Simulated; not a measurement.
# MgPd3: unfolded bands, part 2 of 3

Aim: the bands of MgPd3 unfolded onto the small cell's zone, to see what the superstructure does to them.

DFT, LDA, plane-wave PAW, default files, scalar-relativistic (the session's first sound run).

So far: The starting structure; Effective bands.

### Step 2. Effective bands (continued)

Shapes are the site's partial DOS without matrix elements, which overweights lines from ligand s bands. Table of intensity by emission energy less the core level's binding energy, zero at the Fermi level; read off at these points; values in % of the unpolarised maximum:

```csv
emission energy less the core level's binding energy (eV),Pd L-beta2,"Mg L2,3"
-8.500,7.21,0.864
-8.250,7.91,1.09
-8.000,8.73,1.45
-7.750,9.68,2.10
-7.500,10.8,3.73
-7.250,12.1,9.90
-7.000,13.7,24.0
-6.750,15.6,38.3
-6.500,17.9,49.9
-6.250,20.8,59.8
-6.000,24.3,68.4
-5.750,28.6,75.8
-5.500,34.0,82.1
-5.250,40.3,88.3
-5.000,47.8,97.6
-4.875,51.9,100.0
-4.750,56.2,98.8
-4.500,65.0,87.8
-4.250,73.6,61.2
-4.000,81.4,35.2
-3.750,87.7,17.3
-3.500,92.3,13.3
-3.250,95.5,13.9
-3.000,97.7,16.0
-2.750,99.1,21.6
-2.500,99.8,23.5
-2.375,100.0,21.5
-2.250,100.0,18.8
-2.000,99.4,13.2
-1.750,98.1,12.8
-1.500,95.6,13.2
-1.250,91.5,14.3
-1.000,85.6,21.9
-0.750,78.3,31.6
-0.500,69.9,41.6
-0.250,61.1,38.6
0.000,52.3,19.2
0.250,44.1,2.00
0.500,36.9,0.341
0.750,30.9,0.266
1.000,25.9,0.228
1.250,22.0,0.200
```

Shapes are the site's partial DOS without matrix elements, which overweights lines from ligand s bands. Emission peaks, by row:

```csv
line,energy (eV),height (%)
Pd L-beta2,-2.35,100
"Mg L2,3",-4.85,100
"Mg L2,3",-2.6,24.21
"Mg L2,3",-0.45,42.58
```

The broadened DOS, unweighted empty DOS by E, zero at the Fermi level; read off at these points:

E (eV), broadened DOS, unweighted empty DOS (states/eV/cell) and a bar:
```
    -0.93       0.00 
    -0.72       0.00 
    -0.53       0.06 #
    -0.33       0.42 ####
    -0.12       1.44 ###############
    -0.03       2.05 #####################
     0.17       2.64 ###########################
     0.38       2.31 ########################
     0.57       2.11 ######################
     0.78       2.34 ########################
     0.97       2.47 #########################
     1.18       2.40 #########################
     1.38       2.32 ########################
     1.57       2.26 #######################
     1.68       2.22 #######################
     1.88       2.12 ######################
     2.08       2.09 ######################
     2.27       2.08 #####################
     2.48       2.05 #####################
     2.67       2.06 #####################
     2.88       2.16 ######################
     3.08       2.20 #######################
     3.27       2.18 ######################
     3.48       2.15 ######################
     3.58       2.12 ######################
     3.77       2.03 #####################
     3.98       1.91 ####################
     4.17       1.81 ###################
     4.38       1.72 ##################
     4.58       1.60 ################
     4.78       1.48 ###############
     4.97       1.36 ##############
     5.17       1.34 ##############
     5.28       1.44 ###############
     5.47       1.88 ###################
     5.67       2.39 #########################
     5.88       2.72 ############################
     6.08       2.91 ##############################
```

Recipe: projected DOS times atomic cross section and asymmetry factor (linear light, 0° from the polarisation), occupied states only, Fermi edge at 300 K, a Lorentzian width of 0.1 eV growing by 0.03 eV per eV of binding energy, and a resolution of 0.15 eV. Curves are cut 10 eV under the photon energy, above any shell that the free atom's threshold puts out of reach, or at the lower edge of the window: 8.7 eV at 21.2 eV, 8.7 eV at 60 eV, 8.7 eV at 1486.7 eV, 8.7 eV at 5950 eV and 8.7 eV at 8047.8 eV. A star in tables and legends marks shells that hold the states left over by the projection (5.6 % of the filled ones), a stand-in for orbitals that the files don't project on. Matrix elements of the solid and inelastic losses aren't modelled, nor non-dipole terms, which matter above 3 keV.

How the area divides among the shells (%):

```csv
shell,21.2 eV,60 eV,1486.7 eV,5950 eV,8047.8 eV
Pd 4d,99.0,99.5,99.0,96.8,95.6
Mg 3s,0.7,0.4,0.7,2.1,2.9
```

Cross sections used, in Mb an electron:

```csv
shell,21.2 eV,60 eV,1486.7 eV,5950 eV,8047.8 eV
Pd 4d,2.7,1.0,0.0016,1.9e-5,6.2e-6
Mg 3s,0.12,0.058,1.8e-4,4.8e-6,2.0e-6
```

States with weight above 0.08 nearest the zero at Γ of the zone, within the window kept, -7.2 to 1.9 eV (levels that the program groups as degenerate share a row):

```csv
E (eV),"weight, total"
-4.26,0.16
-4.17,0.08
-3.94,0.32
-3.65,0.14
-2.09,1.09
-1.74,0.62
-0.90,0.62
-0.75,0.45
-0.49,0.14
-0.36,0.09
```

States with weight above 0.08 nearest the zero at X of the zone, within the window kept, -7.2 to 1.9 eV (levels that the program groups as degenerate share a row):

```csv
E (eV),"weight, total"
-4.21,0.81
-4.14,0.42
-4.07,0.10
-1.96,0.17
-1.60,0.11
-0.96,0.17
-0.09,0.36
0.03,0.54
0.29,0.26
0.36,0.24
```

States with weight above 0.08 nearest the zero at U of the zone, within the window kept, -7.2 to 1.9 eV (levels that the program groups as degenerate share a row):

```csv
E (eV),"weight, total"
-2.15,0.13
-2.07,0.23
-1.37,0.09
-1.27,0.18
-1.19,0.13
-0.98,0.14
-0.96,0.29
-0.73,0.14
-0.39,0.26
-0.01,0.22
```

States with weight above 0.08 nearest the zero at K of the zone, within the window kept, -7.2 to 1.9 eV (levels that the program groups as degenerate share a row):

```csv
E (eV),"weight, total"
-3.71,0.50
-3.25,0.26
-2.50,0.15
-2.08,0.34
-1.38,0.16
-1.36,0.15
-1.23,0.33
-1.03,0.24
-0.87,0.23
0.01,0.21
```

At this lattice the functional leaves a pressure of -8.1 GPa, which narrows the bands against the functional's own equilibrium. At the Fermi level the DOS is 8.69 states/eV a cell, and on the broadened curves Pd 4d holds 87 % of the total there.

### Step 3. With spin–orbit coupling

This step: DFT, LDA, plane-wave PAW, default files, with spin-orbit coupling.

Spin–orbit coupling splits and shifts levels of heavy atoms, so the bands are solved again with spinors.

Contents of input.yaml:

```yaml
crystal:
  lattice:
    - [-1.9653027398, 1.9653027398, 7.8962177233]
    - [1.9653027398, -1.9653027398, 7.8962177233]
    - [1.9653027398, 1.9653027398, -7.8962177233]
  atoms:
    - { symbol: Pd, position: [0.62533074, 0.62533074, 0.0] }
    - { symbol: Pd, position: [0.37466926, 0.37466926, 0.0] }
    - { symbol: Pd, position: [0.75, 0.25, 0.5] }
    - { symbol: Pd, position: [0.25, 0.75, 0.5] }
    - { symbol: Pd, position: [0.5, 0.0, 0.5] }
    - { symbol: Pd, position: [0.0, 0.5, 0.5] }
    - { symbol: Mg, position: [0.87642897, 0.87642897, 0.0] }
    - { symbol: Mg, position: [0.12357103, 0.12357103, 0.0] }
kpoints:
  mp_grid: { grid: [12, 12, 12] }
scf:
  occupations: { method: fermi_dirac, width: 0.05 }
  n_extra_bands: 22
hamiltonian:
  xc: lda
  pseudopotentials: { kind: paw_fr }
output:
  forces: true
  stress: true
  eigenstates:
    kpoints:
      - [0.0, 0.0, 0.0]
      - [0.04160492, -0.04160492, 0.04160492]
      - [0.08320983, -0.08320983, 0.08320983]
      - [0.12481475, -0.12481475, 0.12481475]
      - [0.16641967, -0.16641967, 0.16641967]
      - [0.20802458, -0.20802458, 0.20802458]
      # [... 46 more points ...]
      - [0.41604933, -0.41604933, -0.41753133]
      - [0.45765417, -0.45765417, -0.45913617]
    e_range: [-9.0, 4.0]
    unfold: { supercell_matrix: [[3, 1, -2], [1, 3, -2], [-2, -2, 3]] }
magnetization:
  noncollinear: true
  spin_orbit: true
```

Command:

```console
dft run input.yaml --threads 4 --pin off --max-ram 10240MiB --backend cpu --events-out ev --progress --plain --runs-dir out
```

Numbers of over 12 decimals in the logs are rounded to 6 here.

What it wrote:

```text
[...]
non-collinear run that drives no moment, with spin-orbit: no starting moment large enough to seed its density (crystal.atoms[].spin), no starting occupations that ask for one, no magnetisation constraint and no magnetic field, so the semilocal B_xc is pinned to zero
Crystal: 8 atoms, lattice volume = 121.994 Å³
Basis set: ecut = 420 eV, 2415 PW (Γ), FFT grids on a1+a3, a2+a3, a3
Bands: 150, of which v1, the nominal top of the filled ones, is band 128 counted from 1 (127 counted from 0)
Symmetry: 16 space group operations + 16 with time reversal
[...]
k-points: 163 of 1728
Projection manifold: j_resolved (fully-relativistic pseudo-atomic orbitals)
[...]
SCF iter   1: F=—  HF=-44904.101361 eV  |F-HF|=—  |Δ(HF+E_count)|=         —  Δρ=2.26e-1  dr2=7.95e1  dr2_m=0.00e0 (ungated)  ethr=3.10e-3  |M|=0.00e0 ∫|m|=0.00e0 μB  |m|>n=0.0e0 m-floor=0.0e0 τ_xc=0.0e0  β_m=0.30  ⟨swp⟩=7.3  Hψ=58479  notcnv=0  defer=762
[...]
spin=Noncollinear: Kerker preconditioning applied to the charge; magnetization (m_x, m_y, m_z) channels mix plain (no charge-response kernel on spin).
SCF iter   2: F=—  HF=-44890.894817 eV  |F-HF|=—  |Δ(HF+E_count)|=    1.32e1  Δρ=1.07e-1  dr2=1.93e1  dr2_m=0.00e0 (ungated)  ethr=3.10e-3  |M|=0.00e0 ∫|m|=0.00e0 μB  |m|>n=0.0e0 m-floor=0.0e0 τ_xc=0.0e0  β_m=0.43  ⟨swp⟩=3.0  Hψ=24806  notcnv=0  defer=1628
[...]
SCF iter  12: F=-44886.522472 eV  HF=-44886.522472 eV  |F-HF|=5.68e-9  |Δ(HF+E_count)|=   3.85e-8  Δρ=2.98e-6  dr2=1.15e-8  dr2_m=0.00e0 (ungated)  ethr=7.81e-11  |M|=0.00e0 ∫|m|=0.00e0 μB  |m|>n=0.0e0 m-floor=0.0e0 τ_xc=0.0e0  ⟨swp⟩=10.0  Hψ=49139  notcnv=0
SCF 1 converged in 12 iterations: F = -44886.522472 eV  dr2 = 1.15e-8
[...]
NSCF: frozen V_eff on 54 k-points
SCF converged after 12 iterations
Magnetization: |M| = 0.0000 μB,  M = (+0.0000, +0.0000, +0.0000) μB
Absolute magnetization: 0.0000 μB (∫|m|)
  site 0: m = (+0.0000, +0.0000, +0.0000) μB, |m| = 0.0000 μB  (R = 1.15 Å)
  site 1: m = (+0.0000, +0.0000, +0.0000) μB, |m| = 0.0000 μB  (R = 1.15 Å)
  site 2: m = (+0.0000, +0.0000, +0.0000) μB, |m| = 0.0000 μB  (R = 1.15 Å)
  site 3: m = (+0.0000, +0.0000, +0.0000) μB, |m| = 0.0000 μB  (R = 1.15 Å)
  site 4: m = (+0.0000, +0.0000, +0.0000) μB, |m| = 0.0000 μB  (R = 1.14 Å)
  site 5: m = (+0.0000, +0.0000, +0.0000) μB, |m| = 0.0000 μB  (R = 1.14 Å)
  site 6: m = (+0.0000, +0.0000, +0.0000) μB, |m| = 0.0000 μB  (R = 1.14 Å)
  site 7: m = (+0.0000, +0.0000, +0.0000) μB, |m| = 0.0000 μB  (R = 1.14 Å)
Free energy (F): -44886.522472 eV
[...]
Internal energy: -44886.456345 eV  (E = F + TS)
E sigma→0 (E₀):  -44886.489408 eV
Entropy (-TS):   -0.066127 eV (-8.266 meV/atom)
Fermi energy:    16.054209 eV
[...]
--- Forces (eV/Å), atoms counted from 1 ---
  atom   1  Pd     0.00000000     0.00000000     0.03760555
  atom   2  Pd    -0.00000000     0.00000000    -0.03760555
  atom   3  Pd     0.00000000     0.00000000     0.00000000
  atom   4  Pd    -0.00000000     0.00000000    -0.00000000
  atom   5  Pd    -0.00000000    -0.00000000    -0.00000000
  atom   6  Pd    -0.00000000    -0.00000000    -0.00000000
  atom   7  Mg     0.00000000    -0.00000000     0.00974207
  atom   8  Mg    -0.00000000     0.00000000    -0.00974207
  max |Σ_I F_I| component: 6.94e-18 eV/Å
--- Stress (GPa, compression-positive) ---
       -7.939731       0.000000       0.000000
        0.000000      -7.939731      -0.000000
        0.000000       0.000000      -8.328973
  P = ⅓ Tr σ = -8.0695 GPa (-80.695 kbar)
--- Band table (eV; the first three rows and the last of 163) ---
  k-point 0: bands = [... 124 lower, 15.7434, 15.7434, 16.3482, 16.3482, 16.4159, 16.4159, 18.5502, 18.5502, ... 18 higher]
  k-point 1: bands = [... 124 lower, 15.6225, 15.6225, 16.2104, 16.2104, 16.2312, 16.2312, 18.9245, 18.9245, ... 18 higher]
  k-point 2: bands = [... 124 lower, 15.5488, 15.5488, 16.0357, 16.0357, 16.1265, 16.1265, 19.0047, 19.0047, ... 18 higher]
  k-point 162: bands = [... 124 lower, 16.2211, 16.2211, 16.2941, 16.2941, 16.3638, 16.3638, 16.4495, 16.4495, ... 18 higher]
```

It took 3.3 min on 4 threads of Intel Xeon Platinum 8488C (Sapphire Rapids), shared host; peak memory 3.9 GiB.

Numbers from this step:

```yaml
free_energy: -44886.5225 eV
energy_at_zero_smearing: -44886.4894 eV
smearing_term_ts: 0.06613 eV
fermi_energy: 16.05 eV
pressure: -8.069 GPa
```

A(k,E), total over k along the path and E. Zero: Fermi level.

Ten even steps from '0' (0.01 eV⁻¹) to '9' (3.96 eV⁻¹), each cell a mean:
```
000001300003100000000001000000
000003000000000000000003000000
000002000000000000000030000000
000002310000100000000130000002
000013773210000000000551123458
422377244112311243112533321241
784364124544468977878633223431
337861112454587334688433343311
986521112224533797535335322221
246510001233323424444455544300
002110001246455100232334444100
122210004697643211221001577510
443368797523412343321113455697
100264532211320011002443101234
000412321000040000015321000023
002100000000022000040000000000
004000000000004000220000000000
031000000000001400400000000000
640000000000000466100000000000
200000000000000021000000000000
000000000000000000000000000000
000000000000000000000000000000
```
Columns: k along the path (Å⁻¹) from 0 to 7.16 (not evenly spaced); rows upwards: E (eV) from -8.7 to 2.22.

Peaks of A(k,E) at the labelled points: for each region the eleven nearest the zero at most, each over 6 % of that point's highest, and the highest may be left out; weight and spread sum the levels within three half widths or 0.3 eV, so near peaks share levels. Peaks of the spectral function, the first 40 of 60 rows:

```csv
point,weight on,E (eV),A (1/eV),weight near the peak,rms spread of levels (eV)
Γ,total,-7.2,6.269,1.968,0
Γ,total,-4.28,1.578,0.753,0.139
Γ,total,-3.96,2.361,1.125,0.166
Γ,total,-3.7,1.33,0.973,0.132
Γ,total,-2.12,6.318,2.121,0.035
Γ,total,-1.74,4.478,1.241,0.014
Γ,total,-0.88,5.384,2.149,0.06
Γ,total,-0.32,1.383,0.507,0.114
X,total,-5.08,2.465,0.736,0
X,total,-4.22,7.27,2.797,0.059
X,total,-2,1.208,0.491,0.131
X,total,-1.72,0.767,0.629,0.195
X,total,-1.54,0.691,0.29,0.092
X,total,-0.94,1.191,0.325,0.014
X,total,-0.58,0.666,0.106,0.002
X,total,-0.08,4.579,1.757,0.08
X,total,0.26,2.899,1.666,0.131
X,total,0.38,3.039,1.666,0.131
U,total,-4.14,1.54,0.603,0.107
U,total,-3.7,4.242,2.471,0.151
U,total,-3.48,3.05,2.198,0.123
U,total,-2.82,1.179,0.304,0
U,total,-2.16,1.598,0.83,0.12
U,total,-2.06,1.761,0.794,0.104
U,total,-1.28,2.168,1.128,0.154
U,total,-0.96,3.128,1.405,0.14
U,total,-0.76,1.819,1.237,0.127
U,total,-0.38,1.965,0.616,0.085
U,total,-0.02,1.606,0.465,0.041
K,total,-3.3,2.056,0.601,0.047
K,total,-2.88,0.909,0.24,0.115
K,total,-2.5,1.198,0.351,0.069
K,total,-2.1,2.286,0.74,0.101
K,total,-1.36,2.705,1.265,0.112
K,total,-1.22,2.862,1.656,0.142
K,total,-1.04,2.462,1.509,0.148
K,total,-0.88,2.212,0.954,0.091
K,total,0,1.661,0.521,0.047
K,total,2.18,0.469,0.157,0.043
L,total,-2.82,2.889,1.537,0.162
```

Levels are drawn here with a half width of 0.1 eV, so heights of A(k,E) don't compare between steps with other widths.

[end of part 2 of 3]

[Logs are printed without paths, hosts, clocks, repeated set-up lines and the standing remarks that a program may print on its own settings, such as how far it seeks lower states.]

[Hosts, paths, dates, database ids (printed as entryN), source tags and the programs' standing remarks are cut or masked in the printed files.]

[Maps of the electrostatic potential energy from the program leave out the sawtooth potential of an applied field or a dipole correction, so their vacuum need not be flat; work functions include it.]
